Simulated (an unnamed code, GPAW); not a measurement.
**Second-order optical response of ZnCl2 (model structure)**

How strongly does ZnCl2 (model structure) double the frequency of light? The cell was made here by substitution or stacking, whether or not such a phase is known. The cell is first relaxed with the unnamed code.

Main program and level: GPAW 26.7.0; DFT, RPBE, plane-wave PAW (GPAW data sets), scalar-relativistic, independent-particle second-harmonic generation.

### 1. Set-up

The cell holds 3 atoms: 1 Zn and 2 Cl. Its edges and angles: a = 3.845 Å, b = 3.845 Å, c = 29.223 Å, α = 90.0°, β = 90.0°, γ = 90.0°. All Cd replaced by Zn in a single layer of CdCl2. Vacuum lies along c. The height across the vacuum is the one that the program set for its solve, not the one typed.

### 2. Relaxation

The structure was built or cut out here, so it is relaxed before any spectrum is computed.

This step: DFT, RPBE, plane-wave PAW, default files, scalar-relativistic, relaxation (unnamed code).

The input, input.yaml:

```yaml
crystal:
  lattice:
    - [3.84510414, 0.0, 0.0]
    - [0.0, 3.84510414, 0.0]
    - [0.0, 0.0, 18.87485745]
  atoms:
    - { symbol: Zn, position: [0.0, 0.0, 0.5] }
    - { symbol: Cl, position: [0.5, 0.0, 0.42817726] }
    - { symbol: Cl, position: [0.0, 0.5, 0.57182274] }
  periodic: [true, true, false]
kpoints:
  mp_grid: { grid: [6, 6, 1] }
scf:
  occupations: { method: fermi_dirac, width: 0.05 }
hamiltonian:
  xc: rpbe
output:
  forces: true
  stress: true
relax:
  f_tol: 0.02
  max_steps: 50
  cell: {}
```

Started as:

```console
dft run input.yaml --threads 1 --pin off --max-ram 4096MiB --backend cpu --events-out ev --progress --plain --runs-dir out
```

Numbers of over 12 decimals in the logs are rounded to 6 here.

Output:

```text
[...]
--- Relaxed structure (3 steps of the walk, 3 accepted, 1 SCFs on fresh bases) ---
  F+E_penalty+E_count = -5494.53250852 eV   max|allowed force component| = 1.420e-2 eV/Å   (the final SCF, on the basis selected at the relaxed cell)
  cell:  # Å, volume = 427.4403 Å³
    - [3.824534, 0, 0]
    - [0, 3.824534, 0]
    - [0, 0, 29.222576]
  atoms:
    - { symbol: Zn, position: [0, 0, 0.322950] }
    - { symbol: Cl, position: [0.5, 0, 0.276930] }
    - { symbol: Cl, position: [0, 0.5, 0.368970] }
[key lines of the parts left out:]
SCF converged after 6 iterations
Free energy (F): -5494.532509 eV
Fermi energy:    -5.668924 eV
P = ½ c Tr σ = -0.0478 N/m
```

Elapsed: 23 s, on 1 thread of Arm Neoverse V1, shared host; peak memory 0.47 GiB.

With the open boundary the program solves in a cell lengthened to 29.2 Å along the normal; volumes below are of that cell.

The steps of the relaxation:

| step | energy less that of the first step (eV) | largest force component (eV/Å) | volume (Å³) |
| --- | --- | --- | --- |
| 1 | 0.0000 | 0.1047 | 432.05 |
| 2 | -0.0024 | 0.0388 | 430.32 |
| 3 | -0.0035 | 0.0142 | 427.44 |
| 4* | -0.0032 | 0.0142 | 427.44 |

Relaxation steps marked * repeat the geometry before them on a plane-wave basis chosen anew for their cell, so energy and pressure can jump there.

The run keeps the 8 symmetry operations that it works with, so distortions that break them were not tested.

| cell as run | before | after | change |
| --- | --- | --- | --- |
| a (Å) | 3.845 | 3.825 | -0.5 % |
| b (Å) | 3.845 | 3.825 | -0.5 % |

The atoms that moved most (Å, along periodic axes as changes of fractional coordinates times the final cell, across vacuum about the mean position):

| atom | dx | dy | dz | length |
| --- | --- | --- | --- | --- |
| Cl3 | 0.000 | 0.000 | -0.011 | 0.011 |
| Cl2 | 0.000 | 0.000 | 0.011 | 0.011 |

Final coordinates:

```
Zn Cl
1.0
     3.82453    0.00000    0.00000
     0.00000    3.82453    0.00000
     0.00000    0.00000   29.22258
Zn Cl
1 2
Direct
  0.00000 0.00000 0.32295
  0.50000 0.00000 0.27693
  0.00000 0.50000 0.36897
```

The relaxation ends with a largest force component of 0.014 eV/Å.

### 3. Ground state

First the ground state: is it a metal or has it a gap?

This step: DFT, RPBE, plane-wave PAW (GPAW data sets), scalar-relativistic, ground state (GPAW 26.7.0).

The cell differs from the one that the last finished run ended in (c 29.223 → 18.875 Å).

The input, gs.py:

```python
from ase import Atoms
from ase.dft.bandgap import bandgap
from gpaw import GPAW, PW, FermiDirac

atoms = Atoms(['Zn', 'Cl', 'Cl'],
              cell=[[3.824533553100, 0.000000000000, 0.000000000000],
                    [0.000000000000, 3.824533553100, 0.000000000000],
                    [0.000000000000, 0.000000000000, 18.874857450000]],
              scaled_positions=[[0.000000000000, 0.000000000000, 0.500000000000],
                                [0.500000000000, 0.000000000000, 0.428750068900],
                                [0.000000000000, 0.500000000000, 0.571249931100]],
              pbc=[True, True, False])
atoms.calc = GPAW(mode=PW(500), xc='RPBE', kpts={'size': (6, 6, 1), 'gamma': True},
                  occupations=FermiDirac(0.05), maxiter=150, txt='gs.txt')
print('energy (eV)', atoms.get_potential_energy())
print('Fermi level (eV)', atoms.calc.get_fermi_level())
print('valence electrons', atoms.calc.get_number_of_electrons())
print('gap (eV)', bandgap(atoms.calc, output=None)[0])
print('direct gap (eV)', bandgap(atoms.calc, direct=True, output=None)[0])
atoms.calc.write('gs.gpw')
```

Started as:

```console
OMP_NUM_THREADS=1 python gs.py
```

Output:

```text
__  _  _
 | _ |_)|_||  |
 |__||  | ||/\| - 26.7.0

Versions:
  Python: 3.12.14
  ASE:    3.29.0
  Numpy:  2.5.5
  Scipy:  1.18.1
  Libxc:  7.0.0

Input parameters:
  mode=PW(ecut=500.0),
  kpts=MonkhorstPack(size=(6, 6, 1), gamma=True),
  maxiter=150,
  occupations=Occupations(name='fermi-dirac', width=0.05, fixmagmom=False),
  xc=XC(name='RPBE')

Diagonalizing LCAO Hamiltonian
Converting LCAO to pw mode
   .--------.
[...]
|         15 |         1.738 |     0.000 |
|         16 |         2.502 |     0.000 |

Gap: 4.195 eV
Transition (v -> c):
  (s=0, k=1, n=12, [0.17, 0.00, 0.00]) -> (s=0, k=0, n=13, [0.00, 0.00, 0.00])
Direct/indirect transitions are different
Direct gap: 4.195 eV
Transition at: (s=0, k=0, n=12, [0.00, 0.00, 0.00])
vacuum-level: 2.163  # V

--- standard output ---
energy (eV) -7.565002
Fermi level (eV) -3.263405
valence electrons 26.0
gap (eV) 4.195044
direct gap (eV) 4.195293
[key lines of the parts left out:]
Converged in 14 steps
Free energy:      -7.565002
dipole moment: (-21.419475, -21.419475, 0.000021)  # |e|*Ang
```

This step gave:

| Quantity | Value |
| --- | --- |
| energy | -7.565 eV |
| Fermi energy | -3.263 eV |
| gap on the k-mesh | 4.195 eV |
| direct gap on the mesh | 4.195 eV |
| electrons | 26 |

There is a gap, 4.20 eV on this mesh (points off the mesh can give less).

### 4. Momentum matrix elements

Second-order sums need momentum matrix elements between all pairs of bands on a mesh that isn't folded by the point group.

This step: DFT, RPBE, plane-wave PAW (GPAW data sets), scalar-relativistic, bands at fixed density, momentum matrix elements (GPAW 26.7.0).

The input, nlo.py:

```python
from ase.dft.bandgap import bandgap
from gpaw import GPAW, FermiDirac
from gpaw.nlopt.matrixel import make_nlodata

calc = GPAW('gs.gpw').fixed_density(kpts={'size': (14, 14, 1), 'gamma': True}, nbands=32, convergence={'bands': 26},
                                    occupations=FermiDirac(0.001), symmetry={'point_group': False, 'time_reversal': True}, txt='nlo.txt')
print('gap (eV)', bandgap(calc, output=None)[0])
print('direct gap (eV)', bandgap(calc, direct=True, output=None)[0])
print('top band over the Fermi level (eV)', min(calc.get_eigenvalues(kpt=k)[25] for k in range(len(calc.get_ibz_k_points()))) - calc.get_fermi_level())
calc.write('nlo.gpw', mode='all')
make_nlodata('nlo.gpw', ni=0, nf=26).write('mml.npz')
```

Started as:

```console
OMP_NUM_THREADS=1 python nlo.py
```

Output:

```text
Diagonalizing LCAO Hamiltonian
Converting LCAO to pw mode
convergence criteria:
- Maximum integral of absolute [eigenst]ate change: 4e-08 eV^2 / valence electron
maximum number of iterations: 150

SCF iterations
|iter     |      energy | eigst |  dens |
|iter:   1||             | +2.67 |       |
|iter:   2||             | +1.85 |       |
|iter:   3||             | +1.65 |       |
[...]
|iter:  14||             | -5.62 |       |
|iter:  15||             | -6.42 |       |
|iter:  16||             | -7.40c|       |
SCF steps: 16
  __  _  _
 | _ |_)|_||  |
[...]
Versions:
  Python: 3.12.14
  ASE:    3.29.0
  Numpy:  2.5.5
  Scipy:  1.18.1
  Libxc:  7.0.0

Input parameters:
  mode=PW(ecut=500.0),
  convergence={'bands': 26},
  gpts=array([20, 20, 98]),
  kpts=MonkhorstPack(size=(14, 14, 1), gamma=True),
  maxiter=150,
  nbands=32,
  occupations=Occupations(name='fermi-dirac', width=0.001, fixmagmom=False),
  parallel={},
  symmetry=Symmetry(point_group=False),
  xc=XC(name='RPBE')

--- standard output ---
gap (eV) 4.194877
direct gap (eV) 4.195293
top band over the Fermi level (eV) 9.312257
Calculating momentum matrix elements for spin channel 0.
```

### 5. Second-harmonic generation

χ(2) couples two photons to one and vanishes in a crystal with a centre of inversion.

This step: DFT, RPBE, plane-wave PAW (GPAW data sets), scalar-relativistic, independent-particle second-harmonic generation (GPAW 26.7.0).

The input, shg.py:

```python
import numpy as np
from gpaw.mpi import world
from gpaw.nlopt.basic import NLOData
from gpaw.nlopt.shg import get_shg

nlodata = NLOData.load('mml.npz', comm=world)
w = np.linspace(0.05, 6, 121)
for pol in ['xxz', 'zxx']:
    x = get_shg(nlodata, freqs=w, eta=0.05, pol=pol, eshift=0.5, gauge='lg', out_name=f'shg_{pol}.npy')
    np.savetxt(f'shg_{pol}.txt', np.c_[w, x[1].real * 1e12, x[1].imag * 1e12], fmt='%.5g', header='eV, Re and Im chi(2) in pm/V')
```

Started as:

```console
OMP_NUM_THREADS=1 python shg.py
```

Output:

```text

--- standard output ---
Calculating SHG spectrum (in 1 cores).
Calculation in the lg gauge for element xxz.

Calculating SHG spectrum (in 1 cores).
Calculation in the lg gauge for element zxx.
```

Numbers from this step:

```
largest chi(2) component at low energy : 4.795 nm pm/V
largest chi(2) at a resonance          : 97.76 nm pm/V
```

|χ(2)(−2ω;ω,ω)| against pump photon energy; values in nm pm/V:

```
pump photon energy (eV)   xxz   zxx
                    0.2  3.16  4.82
                    0.4  3.23  4.90
                    0.6  3.34  5.04
                    0.8  3.52  5.24
                    1.0  3.76  5.53
                    1.2  4.09  5.92
                    1.4  4.54  6.44
                    1.6  5.17  7.15
                    1.8  6.08  8.14
                    2.0  7.50  9.57
                    2.2  10.2  11.7
                    2.4  14.7  15.8
                    2.6  13.8  29.9
                    2.8  18.4  33.2
                    3.0  34.4  34.4
                    3.2  43.9  30.9
                    3.4  40.2  32.1
                    3.6  24.5  33.5
                    3.8  22.5  25.8
                    4.0  30.1  32.9
                    4.2  32.8  27.0
                    4.4  26.9  23.0
                    4.6  22.8  32.9
                    4.8  26.4  66.4
                    5.0  38.9  60.1
                    5.2  57.4  92.2
                    5.4  64.7  36.9
                    5.6  26.5  6.45
                    5.8  33.2  48.2
                    6.0  24.6  46.7
```

### 6. Shift current

The shift current is the intrinsic part of the bulk photovoltaic effect.

This step: DFT, RPBE, plane-wave PAW (GPAW data sets), scalar-relativistic, independent-particle shift current (GPAW 26.7.0).

The input, shift.py:

```python
import numpy as np
from ase.units import Ha
from gpaw.mpi import world
from gpaw.nlopt.basic import NLOData
from gpaw.nlopt.shift import get_shift

nlodata = NLOData.load('mml.npz', comm=world)
w = np.linspace(0.0, 8, 121)
for pol in ['xxz', 'zxx']:
    x = get_shift(nlodata, freqs=w, eta=0.1, pol=pol, eshift=0.5 / Ha, Etol=0.01, out_name=f'shift_{pol}.npy')
    np.savetxt(f'shift_{pol}.txt', np.c_[w, x[1].real * 1e6], fmt='%.5g', header='eV, sigma in uA/V^2')
```

Started as:

```console
OMP_NUM_THREADS=1 python shift.py
```

Output:

```text

--- standard output ---
Calculating shift current (in 1 cores).
Calculation for element xxz.

Calculating shift current (in 1 cores).
Calculation for element zxx.
```

Numbers from this step:

- largest shift conductivity in size: 3.167 nm uA/V²

Table of shift-current conductivity by photon energy; values in nm uA/V²:

```
photon energy (eV)       xxz       zxx
               0.0         0         0
               0.2   -5.8e-5   -3.0e-4
               0.4   -1.2e-4   -5.9e-4
               0.6   -2.0e-4   -8.9e-4
               0.8   -2.9e-4  -0.00119
               1.0   -4.1e-4  -0.00150
               1.2   -5.7e-4  -0.00181
               1.4   -7.7e-4  -0.00213
               1.6  -0.00103  -0.00246
               1.8  -0.00138  -0.00280
               2.0  -0.00184  -0.00315
               2.2  -0.00244  -0.00352
               2.4  -0.00324  -0.00391
               2.6  -0.00432  -0.00433
               2.8  -0.00578  -0.00478
               3.0  -0.00778  -0.00529
               3.2   -0.0106  -0.00586
               3.4   -0.0146  -0.00654
               3.6   -0.0205  -0.00740
               3.8   -0.0297  -0.00861
               4.0   -0.0448   -0.0105
               4.2   -0.0717   -0.0141
               4.4    -0.128   -0.0235
               4.6    -0.284   -0.0700
               4.8    -0.990    -0.177
               5.0     -2.15   -0.0505
               5.2     -3.12    -0.374
               5.4     -2.78    -0.430
               5.6     -2.86    -0.354
               5.8     -1.89    -0.101
               6.0     -1.14     0.373
               6.2     0.901     0.579
               6.4      2.73      1.67
               6.6      2.46      2.07
               6.8      1.51      1.25
               7.0      1.31     0.428
               7.2      2.13     0.892
               7.4      1.27     0.341
               7.6     0.942    0.0176
               7.8     0.729     0.293
               8.0     0.655     0.928
```

### 7. What came out

```
largest chi(2) component at low energy (second-harmonic generation, zxx, scissors 0.5 eV) : 4.79 nm pm/V
largest shift conductivity in size (shift current, scissors 0.5 eV)                       : 3.17 nm uA/V²
```

**Reading.** The largest component at low energy is 4.79 nm pm/V with a scissors shift of 0.5 eV; the highest resonance of the components run reaches 98 nm pm/V on the program's fine grid, a height that hangs on mesh and broadening. Heights and fine structure depend on the k-mesh and the broadening typed. These are independent-particle sums without local fields or excitons; the scissors shift is typed, and χ(2) falls as the gap grows. The scripts print values over the cell's volume; the tables give them times the cell height, 1.89 nm. Far below the gap xxz and zxx should agree (Kleinman symmetry); they don't here, so these values are doubtful.

[Machine, clock and banner lines and Python warnings are left out of the logs.]

[Logs are printed without paths, hosts, clocks, repeated set-up lines and the standing remarks that a program may print on its own settings, such as how far it seeks lower states.]

[Hosts, paths, dates, database ids (printed as entryN), source tags and the programs' standing remarks are cut or masked in the printed files.]
